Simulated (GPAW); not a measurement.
# Core-hole calculation of the S K edge in Al2CdS4 (I-4), part 2 of 2

What does one-electron theory with a core hole give for the S K edge of Al2CdS4 (I-4)?

GPAW 26.7.0; X-ray absorption from dipole matrix elements to empty bands, plane-wave PAW LDA.

So far. Step 2 (The field without a hole): The mesh shows a gap of 2.38 eV, so the hole is first treated in a charged cell, without the excited electron.

## (4) Spectrum with FCH, S atom 2

The holes are 5.6 Å apart. In GPAW the data set carries the hole's charge, so charge=0 means a charged cell and charge=-1 a neutral one. The excited electron is left out and a uniform background balances the charge. After the field has converged, empty bands are computed with the density fixed and the dipole matrix elements are summed.

The absorber has 1 Al at 2.35 Å, 1 Al at 2.36 Å and 1 Cd at 2.41 Å (distorted pyramidal, site symmetry 1).

Contents of xas.py:

```python
import numpy as np
from ase import Atoms
from ase.parallel import parprint, paropen
from gpaw import GPAW, PW, FermiDirac, Mixer, MixerDif, setup_paths
from gpaw.test import gen
setup_paths.insert(0, '.')
gen('S', name='fch1s', xcname='LDA', corehole=(1, 0, 1), write_xml=True)
from gpaw.mpi import world
world.barrier()

atoms = Atoms('CdS4Al2',
    cell=[[-5.564, 0, 0],
     [0, 5.564, 0],
     [2.782, -2.782, -5.16]],
    scaled_positions=[[0.5, 0.5, 0],
     [0.37, 0.38, 0.26],
     [0.12, 0.63, 0.74],
     [0.89, 0.88, 0.26],
     [0.62, 0.11, 0.74],
     [0, 0, 0],
     [0.75, 0.25, 0.5]],
    pbc=True)
atoms.calc = calc = GPAW(legacy_gpaw=True, mode=PW(430, force_complex_dtype=True), xc='LDA', setups={1: 'fch1s'},
    kpts={'size': (4, 4, 4), 'gamma': True}, occupations=FermiDirac(0.02),
    charge=0, mixer=Mixer(0.1, 5, 50), maxiter=150,
    convergence={'density': 0.0001, 'eigenstates': 1e-6}, txt='scf.txt')
energy = atoms.get_potential_energy() + calc.get_reference_energy()
ef = calc.get_fermi_level()
out = dict(energy=energy, fermi=ef, forces=atoms.get_forces().tolist())
parprint(f'all-electron energy {energy:.4f} eV, Fermi level {ef:.4f} eV')
ev = np.array([[calc.get_eigenvalues(k, s) for k in range(len(calc.get_ibz_k_points()))] for s in range(calc.get_number_of_spins())])
out['homo'], out['lumo'], out['counts'] = ev[ev < ef].max(), ev[ev > ef].min(), sorted(set((ev < ef).sum((0, 2)).tolist()))
out['filled'] = (ev[:, 0] < ef).sum(1).tolist()

from ase.units import Ha
from gpaw.xas import dipole_matrix_elements
nb = int(calc.get_number_of_electrons() / 2) + 98
top, nb = nb, nb + 8 + nb // 12
nscf = calc.fixed_density(kpts={'size': (4, 4, 4), 'gamma': True}, nbands=nb,
    convergence={'bands': top, 'eigenstates': 5e-3}, maxiter=60, txt='nscf.txt')
cell = atoms.cell.array
ops = [cell.T @ U.T @ np.linalg.inv(cell.T) for U in nscf.wfs.kd.symmetry.op_scc]
filled = [21]  # bands filled in the ground state, by spin
E = np.arange(-6, 34, 0.1)
fwhm = np.interp(E, [4, 25], [0.9, 3.5])
Y, X, zero, highest = 0, 0, 1e9, 1e9
for spin in range(nscf.get_number_of_spins()):
    wfs = nscf.wfs
    mine = wfs.bd.get_slice()  # this rank's bands
    A = dipole_matrix_elements(wfs.setups[1])
    eps = np.zeros((wfs.kd.nibzkpts, nb))
    d = np.zeros((3, A.shape[1], wfs.kd.nibzkpts, nb), complex)
    for kpt in wfs.kpt_u:
        if kpt.s == spin and 1 in kpt.P_ani:
            eps[kpt.k, mine] = kpt.eps_n * Ha
            d[:, :, kpt.k, mine] = (kpt.weight * wfs.nspins / 2) ** 0.5 * np.inner(A, kpt.P_ani[1])
    world.sum(eps)
    world.sum(d)
    T = np.einsum('amkn,bmkn->abkn', d, d.conj()).real
    T = sum(np.einsum('ai,ijkn,bj->abkn', R, T, R) for R in ops) / len(ops)
    empty = np.ones_like(eps, bool) & (np.arange(nb) >= filled[spin])
    zero, highest = min(zero, eps[empty].min()), min(highest, eps[:, top - 1].min())
    lines = [(eps, T, empty)] if spin == 0 else lines + [(eps, T, empty)]
for eps, T, empty in lines:
    f = np.einsum('aakn->akn', T).reshape(3, -1)
    x = eps.ravel() - zero
    w = np.interp(x, E, fwhm) / 2.35482
    g = np.exp(-0.5 * ((E[:, None] - x) / w) ** 2) / (w * (2 * np.pi) ** 0.5)
    Y = Y + (f * empty.ravel()) @ g.T
    X = X + (f * ~empty.ravel()) @ g.T
out.update(E=E.round(2).tolist(), xas=Y.tolist(), xes=X.tolist(), zero=zero, valid=highest - zero, nk=len(eps), nb=nb)
for i in range(0, len(E), 10):
    parprint(f'{E[i]:7.2f}', *(f'{v:10.3e}' for v in Y[:, i]))
import json
with paropen('out.json', 'w') as f:
    json.dump(out, f)
```

Started as:

```
$ OMP_NUM_THREADS=1 mpirun -n 4 gpaw python xas.py
```

Numbers of over 12 decimals in the logs are rounded to 6 here.

Log:

```text
Input parameters:
  convergence: {density: 0.0001,
                eigenstates: 1e-06}
  kpts: {gamma: True,
         size: (4, 4, 4)}
  maxiter: 150
  mixer: {backend: pulay,
          beta: 0.1,
          method: separate,
          nmaxold: 5,
          weight: 50}
  mode: {ecut: 430.0,
         force_complex_dtype: True,
         name: pw}
  occupations: {fixmagmom: False,
                name: fermi-dirac,
                width: 0.02}
  setups: {1: fch1s}

Initialize ...

[... PAW data sets ...]

Reference energy: -206006.115174  # eV

Spin-paired calculation

[... convergence settings ...]
Symmetries present (total): 1
  [... symmetry matrices ...]

64 k-points: 4 x 4 x 4 Monkhorst-Pack grid + [1/8,1/8,1/8]
36 k-points in the irreducible part of the Brillouin zone
       k-points in crystal coordinates                weights
   0:     0.00000000    0.00000000    0.00000000          1/64
   1:     0.00000000    0.00000000    0.25000000          2/64
   2:     0.00000000    0.00000000    0.50000000          1/64
   3:     0.00000000    0.25000000   -0.25000000          2/64
   4:     0.00000000    0.25000000    0.00000000          2/64
   5:     0.00000000    0.25000000    0.25000000          2/64
   6:     0.00000000    0.25000000    0.50000000          2/64
   7:     0.00000000    0.50000000    0.00000000          1/64
   8:     0.00000000    0.50000000    0.25000000          2/64
   9:     0.00000000    0.50000000    0.50000000          1/64
          ...
  35:     0.50000000    0.50000000    0.50000000          1/64

Wave functions: Plane wave expansion
  Cutoff energy: 430.000 eV
  Number of coefficients (min, max): 3217, 3254
  Pulay-stress correction: 0.000000 eV/Ang^3 (de/decut=0.000000)
  Using FFTW library
  Wavefunction extrapolation:
    Improved wavefunction reuse through dual PAW basis

Occupation numbers: Fermi-Dirac:
  width: 0.0200  # eV

Eigensolver
   Davidson(niter=2)

Densities:
  Coarse grid: 27*27*32 grid
  Fine grid: 54*54*64 grid
  Total Charge: 1.000000

Density mixing:
  Method: separate
  Backend: pulay
  Linear mixing parameter: 0.1
  old densities: 5
  Width of damping distribution: 1.1
  Damping of long wavelength oscillations: 50

[... Hamiltonian set-up ...]
Number of atoms: 7
Number of atomic orbitals: 33
Number of bands in calculation: 30
Number of valence electrons: 42
Bands to converge: occupied

... initialized

Initializing position-dependent things.

Density initialized from atomic densities
Creating initial wave functions:
  30 bands from LCAO basis set

             Cd
           S       Al
                S

            Al         S

              S

Atomic positions and initial magnetic moments

Positions:
   0 Cd    -2.782000    2.782000    0.000000    ( 0.0000,  0.0000,  0.0000)
   1 S     -1.335360    1.391000   -1.341600    ( 0.0000,  0.0000,  0.0000)
   2 S      1.391000    1.446640   -3.818400    ( 0.0000,  0.0000,  0.0000)
   3 S     -4.228640    4.173000   -1.341600    ( 0.0000,  0.0000,  0.0000)
   4 S     -1.391000   -1.446640   -3.818400    ( 0.0000,  0.0000,  0.0000)
   5 Al     0.000000    0.000000    0.000000    ( 0.0000,  0.0000,  0.0000)
   6 Al    -2.782000    0.000000   -2.580000    ( 0.0000,  0.0000,  0.0000)

Unit cell:
           periodic     x           y           z      points  spacing
  1. axis:    yes   -5.564000    0.000000    0.000000    27     0.1814
  2. axis:    yes    0.000000    5.564000    0.000000    27     0.1814
  3. axis:    yes    2.782000   -2.782000   -5.160000    32     0.1613

  Lengths:   5.564000   5.564000   6.488809
  Angles:  115.387505 115.387505  90.000000

Effective grid spacing dv^(1/3) = 0.1899

iter:   1   -53.703297
iter:   2   -52.636143   -1.45  -0.97
iter:   3   -50.906994   -0.98  -1.03
iter:   4   -50.874669   -2.73  -1.31
iter:   5   -50.869715   -2.06  -1.37
iter:   6   -50.807632   -2.67  -2.00
iter:   7   -50.801082   -3.03  -2.18
iter:   8   -50.800871c  -4.19  -2.66
iter:   9   -50.800508c  -4.14  -2.80
iter:  10   -50.800228c  -4.81  -2.96
iter:  11   -50.800218c  -6.16c -3.39
iter:  12   -50.800206c  -6.08c -3.47
iter:  13   -50.800208c  -6.42c -3.67
iter:  14   -50.800207c  -6.82c -3.75
iter:  15   -50.800206c  -7.09c -3.87
iter:  16   -50.800205c  -6.86c -4.01c

Converged after 16 iterations.

Dipole moment: (-2.183187, -2.503161, 0.282917) |e|*Ang

Energy contributions relative to reference atoms: (reference = -206006.115174)

Kinetic:        +14.805833
Potential:      -31.486554
External:        +0.000000
XC:             -34.144258
Entropy (-ST):   +0.000000
Local:           +0.024775
SIC:             +0.000000
--------------------------
Free energy:    -50.800205
Extrapolated:   -50.800205

Showing only first 2 kpts
 Kpt  Band  Eigenvalues  Occupancy
  0    19      2.59636    2.00000
  0    20      2.65243    2.00000
  0    21      4.84811    0.00000
  0    22      5.99496    0.00000

  1    19      2.27290    2.00000
  1    20      2.47721    2.00000
  1    21      5.76702    0.00000
[...]
Fermi level: 3.67755

Gap: 1.947 eV
Transition (v -> c):
  (s=0, k=33, n=20, [0.50, 0.50, 0.00]) -> (s=0, k=0, n=21, [0.00, 0.00, 0.00])
Direct/indirect transitions are different
Direct gap: 2.196 eV
Transition at: (s=0, k=0, n=20, [0.00, 0.00, 0.00])

Forces in eV/Ang:
  0 Cd   -0.53187    0.59945    0.61704
  1 S     0.63031   -1.09298   -0.73839
  2 S     1.37403    0.50158    0.43987
  3 S    -0.23794    1.66209   -0.72410
  4 S    -1.27624   -0.32246    0.46744
  5 Al    0.83541   -0.65560    0.79580
  6 Al   -0.79119   -0.69254   -0.86068
Scalar-relativistic atomic LDA calculation for S (Sulfur, Z=16)
Core hole in 1s state (1s occupation: 1.0)
450 radial gridpoints.
|------------------------------------------------|
|------------------------------------------------|
[... the atom generator's iteration count ...]

Energy contributions:
-------------------------
Kinetic:     +307.027779
XC:           -20.036781
Potential:   -593.463960
-------------------------
Total:       -306.472962

state      eigenvalue         ekin         rmax
-----------------------------------------------
1s^1.0 :   -94.587655   125.271961        0.063
2s^2.0 :    -9.346963    20.537295        0.374
2p^6.0 :    -7.528664    20.376522        0.303
3s^2.0 :    -1.141348     3.532854        1.290
3p^4.0 :    -0.722112     2.839097        1.384
-----------------------------------------------
(units: Bohr and Hartree)

Generating PAW setup
Kinetic energy of the core from tauc = 289.375410
Cutoffs:
rc(s)=1.840
rc(p)=1.850
rc(d)=1.700
rc(vbar)=1.720
rc(comp)=1.430
rc(nct)=1.850

Kinetic energy of the core states: 288.605682
Charge: 1.0
Core electrons: 9.0
Valence electrons: 6.0
Pseudo-core charge: 0.024693
Shape function alpha=4.890
Pseudo-electron charge 6.344591
state    eigenvalue         norm
--------------------------------
3s(2) :    -1.141348     1.235204
*s    :    -0.141348
3p(4) :    -0.722112     0.962372
*p    :     0.277888
*d    :     0.000000
--------------------------------

Diagonalizing with gridspacing h=0.050

state   all-electron     PAW
-------------------------------
3s:      -1.141348    -1.142157
3p:      -0.722112    -0.722797
*d:                   -0.153507
*f:                   -0.016109
-------------------------------
all-electron energy -206056.9154 eV, Fermi level 3.6775 eV
[...]
31.00  2.219e-06  2.228e-06  2.274e-06
  32.00  2.305e-06  2.206e-06  2.142e-06
  33.00  2.400e-06  2.248e-06  2.061e-06
```

Wall time 53 s (4 MPI ranks of Intel Xeon Platinum 8488C (Sapphire Rapids), shared host); peak memory 0.37 GiB; 3.5 min of CPU time.

The S K spectrum, S atom 2, full core hole (charged cell) (energy from the lowest empty level; intensity scaled to a mean of 1 over the first 20 eV; polarised curves are means over the symmetry-equivalent atoms):

```csv
E (eV),isotropic,ε ⊥ c,ε ∥ c
-2.00,0.00,0.00,0.00
-1.25,0.00,0.00,0.00
-0.50,0.00,0.00,0.00
0.25,0.05,0.06,0.04
1.00,0.73,0.83,0.52
1.75,2.06,2.16,1.86
2.50,1.61,1.60,1.64
3.25,1.44,1.46,1.42
4.00,1.22,1.24,1.18
4.75,1.33,1.34,1.31
5.50,1.17,1.18,1.15
6.25,1.06,1.12,0.94
7.00,1.08,1.12,1.00
7.75,0.93,0.87,1.06
8.50,0.80,0.70,0.99
9.25,0.79,0.72,0.93
10.00,0.76,0.74,0.80
10.75,0.76,0.79,0.71
11.50,0.82,0.87,0.71
12.25,0.90,0.95,0.80
13.00,0.95,0.97,0.90
13.75,0.96,0.97,0.94
14.50,0.95,0.97,0.93
15.25,0.95,0.96,0.94
16.00,0.96,0.95,0.97
16.75,0.95,0.94,0.98
17.50,0.92,0.91,0.95
18.25,0.89,0.88,0.90
19.00,0.85,0.86,0.84
19.75,0.82,0.83,0.80
20.50,0.79,0.81,0.77
21.25,0.78,0.80,0.76
22.00,0.79,0.80,0.76
22.75,0.79,0.81,0.76
23.50,0.80,0.81,0.77
24.25,0.80,0.81,0.79
25.00,0.81,0.81,0.82
25.75,0.83,0.82,0.86
26.50,0.85,0.83,0.91
27.25,0.88,0.84,0.95
28.00,0.89,0.85,0.97
28.75,0.89,0.85,0.97
29.50,0.87,0.84,0.93
30.25,0.85,0.83,0.89
31.00,0.83,0.82,0.84
```

Main maxima below 24 eV (height): 1.9 eV (2.10), 4.8 eV (1.33) and 13.8 eV (0.96). A K edge sees empty p states on the absorber.

The hole costs E(hole) − E(ground) = 2469.18 eV, and the lowest empty level of the hole cell on the spectrum's mesh lies at 4.85 eV, which puts the zero at 2474.03 eV. One term is added: -16.82 eV, since the hole is spin-paired here and a spin-polarised one costs that much less in the free atom (computed apart). The photon energy is then 2457.21 eV. The functional and the charged cell's background leave an error in such absolute values: in the free atom LDA prices this hole 9.1 eV below PBE (computed apart), and PBE is itself good to a few eV.

## (5) Excitation energy, S atom 2

With the excited electron kept in the cell the system stays neutral, and the energy difference is an excitation energy by itself. In a small cell that electron takes up a good share of the lowest empty band, or all of one, which shifts the value from the true onset.

Changed against the first core-hole run: core hole to XCH, with the smearing that suits a partly filled band.

Contents of scf.py:

```python
import numpy as np
from ase import Atoms
from ase.parallel import parprint, paropen
from gpaw import GPAW, PW, FermiDirac, Mixer, MixerDif, setup_paths
from gpaw.test import gen
setup_paths.insert(0, '.')
gen('S', name='fch1s', xcname='LDA', corehole=(1, 0, 1), write_xml=True)
from gpaw.mpi import world
world.barrier()

atoms = Atoms('CdS4Al2',
    cell=[[-5.564, 0, 0],
     [0, 5.564, 0],
     [2.782, -2.782, -5.16]],
    scaled_positions=[[0.5, 0.5, 0],
     [0.37, 0.38, 0.26],
     [0.12, 0.63, 0.74],
     [0.89, 0.88, 0.26],
     [0.62, 0.11, 0.74],
     [0, 0, 0],
     [0.75, 0.25, 0.5]],
    pbc=True)
atoms.calc = calc = GPAW(legacy_gpaw=True, mode=PW(430, force_complex_dtype=True), xc='LDA', setups={1: 'fch1s'},
    kpts={'size': (4, 4, 4), 'gamma': True}, occupations=FermiDirac(0.04),
    charge=-1, mixer=Mixer(0.1, 5, 50), maxiter=150,
    convergence={'density': 0.0001, 'eigenstates': 1e-6}, txt='scf.txt')
energy = atoms.get_potential_energy() + calc.get_reference_energy()
ef = calc.get_fermi_level()
out = dict(energy=energy, fermi=ef, forces=atoms.get_forces().tolist())
parprint(f'all-electron energy {energy:.4f} eV, Fermi level {ef:.4f} eV')
ev = np.array([[calc.get_eigenvalues(k, s) for k in range(len(calc.get_ibz_k_points()))] for s in range(calc.get_number_of_spins())])
out['homo'], out['lumo'], out['counts'] = ev[ev < ef].max(), ev[ev > ef].min(), sorted(set((ev < ef).sum((0, 2)).tolist()))
out['filled'] = (ev[:, 0] < ef).sum(1).tolist()
import json
with paropen('out.json', 'w') as f:
    json.dump(out, f)
```

Started as:

```
$ OMP_NUM_THREADS=1 mpirun -n 4 gpaw python scf.py
```

Log:

```text
Input parameters:
  charge: -1
  convergence: {density: 0.0001,
                eigenstates: 1e-06}
  kpts: {gamma: True,
         size: (4, 4, 4)}
  maxiter: 150
  mixer: {backend: pulay,
          beta: 0.1,
          method: separate,
          nmaxold: 5,
          weight: 50}
  mode: {ecut: 430.0,
         force_complex_dtype: True,
         name: pw}
  occupations: {fixmagmom: False,
[...]
3s(2) :    -1.141348     1.235204
*s    :    -0.141348
3p(4) :    -0.722112     0.962372
*p    :     0.277888
*d    :     0.000000
--------------------------------

Diagonalizing with gridspacing h=0.050

state   all-electron     PAW
-------------------------------
3s:      -1.141348    -1.142157
3p:      -0.722112    -0.722797
*d:                   -0.153507
*f:                   -0.016109
-------------------------------
all-electron energy -206050.9743 eV, Fermi level 6.2369 eV
[key lines of the parts left out:]
Converged after 16 iterations.
Dipole moment: (-2.101098, -2.483112, 0.096970) |e|*Ang
Free energy:    -44.866784
Fermi level: 6.23688
```

It took 18 s on 4 MPI ranks; peak memory 0.23 GiB.

The total-energy difference is 2475.12 eV. With the free-atom term of -16.82 eV for this edge, the photon energy is 2458.30 eV.

## (6) Spectrum with FCH, S atom 2

A test of how far the result depends on this setting.

Changed against the first core-hole run: k-point spacing of the spectrum to 0.51.

xas.py, as its differences from that of step 4:

```diff
@@ -38,3 +38,3 @@
 top, nb = nb, nb + 8 + nb // 12
-nscf = calc.fixed_density(kpts={'size': (4, 4, 4), 'gamma': True}, nbands=nb,
+nscf = calc.fixed_density(kpts={'size': (3, 3, 3), 'gamma': True}, nbands=nb,
     convergence={'bands': top, 'eigenstates': 5e-3}, maxiter=60, txt='nscf.txt')
```

Started as:

```
$ OMP_NUM_THREADS=1 mpirun -n 4 gpaw python xas.py
```

Log:

```text
Input parameters:
  convergence: {density: 0.0001,
                eigenstates: 1e-06}
  kpts: {gamma: True,
         size: (4, 4, 4)}
  maxiter: 150
  mixer: {backend: pulay,
          beta: 0.1,
          method: separate,
          nmaxold: 5,
          weight: 50}
  mode: {ecut: 430.0,
         force_complex_dtype: True,
         name: pw}
  occupations: {fixmagmom: False,
                name: fermi-dirac,
[...]
*p    :     0.277888
*d    :     0.000000
--------------------------------

Diagonalizing with gridspacing h=0.050

state   all-electron     PAW
-------------------------------
3s:      -1.141348    -1.142157
3p:      -0.722112    -0.722797
*d:                   -0.153507
*f:                   -0.016109
-------------------------------
all-electron energy -206056.9154 eV, Fermi level 3.6775 eV
[...]
32.00  2.329e-06  2.230e-06  2.187e-06
  33.00  2.414e-06  2.271e-06  2.019e-06
[key lines of the parts left out:]
Converged after 16 iterations.
Dipole moment: (-2.183187, -2.503161, 0.282917) |e|*Ang
Free energy:    -50.800205
Fermi level: 3.67755
```

Elapsed: 33 s, on 4 MPI ranks; peak memory 0.3 GiB.

These settings depart from the first run's and aren't meant as converged.

Against the first run the r.m.s. difference is 4 %. The highest intensity below 16 eV goes from 1.9 eV (2.10) to 1.8 eV (2.07).

```csv
E (eV),first run,this run
-2.0,0.00,0.00
-0.5,0.00,0.01
1.0,0.73,0.75
2.5,1.61,1.56
4.0,1.22,1.21
5.5,1.17,1.27
7.0,1.08,1.04
8.5,0.80,0.84
10.0,0.76,0.71
11.5,0.82,0.86
13.0,0.95,0.93
14.5,0.95,0.96
16.0,0.96,0.93
17.5,0.92,0.94
19.0,0.85,0.87
20.5,0.79,0.76
22.0,0.79,0.75
23.5,0.80,0.83
25.0,0.81,0.84
26.5,0.85,0.84
28.0,0.89,0.86
29.5,0.87,0.87
31.0,0.83,0.85
```

## (7) Outcome

| Quantity | Value |
| --- | --- |
| absorber and edge | S K, atom 2 of the ground-state input (counted from 1) |
| surroundings | 1 Al at 2.35 Å, 1 Al at 2.36 Å and 1 Cd at 2.41 Å (distorted pyramidal, site symmetry 1) |
| highest intensity below 16 eV | 1.9 eV above the zero, height 2.10 |
| photon energy of the zero, with the added terms | 2457.2 eV (raw 2474.0 eV; LDA puts this hole about 9 eV below PBE, itself good to a few eV) |

What this shows: The S K edge of atom 2, with 1 Al at 2.35 Å, 1 Al at 2.36 Å and 1 Cd at 2.41 Å (distorted pyramidal, site symmetry 1), has its highest intensity of the first 16 eV at 1.9 eV above the zero, near 2459 eV in photon energy (LDA puts this hole about 9 eV below PBE, itself good to a few eV), 2.1 times the mean level of the first 20 eV (Gaussian full width 0.9 eV up to 4 eV, rising linearly to 3.5 eV at 25 eV). The neutral-cell energy lies +1.1 eV from the charged-cell zero, a gap made of the charged-cell error and of where the added electron settles. At the S K edge of atom 2 polarisation matters most near 1.4 eV, where the curves differ by 0.4 on this scale. The holes are only 5.6 Å apart, so the shape is probably not converged with cell size; no larger cell was run here. The mesh is coarse (0.32 Å⁻¹ between points), so small maxima may be mesh ripples. The structure is a published determination, not relaxed.

[Banner, clock and machine lines of the logs are left out without a mark of their own.]

[Logs are printed without paths, hosts, clocks, repeated set-up lines and the standing remarks that a program may print on its own settings, such as how far it seeks lower states.]

[Hosts, paths, dates, database ids (printed as entryN), source tags and the programs' standing remarks are cut or masked in the printed files.]

[Lists of maxima count a maximum above −3 eV only where it reaches 4 % of the highest in the window and stands out from its surroundings by 2 % of it (1.5 % where it reaches 55 %); shoulders and weaker maxima are passed over, and of the rest the first, up to two pre-edge ones and the few strongest are named.]
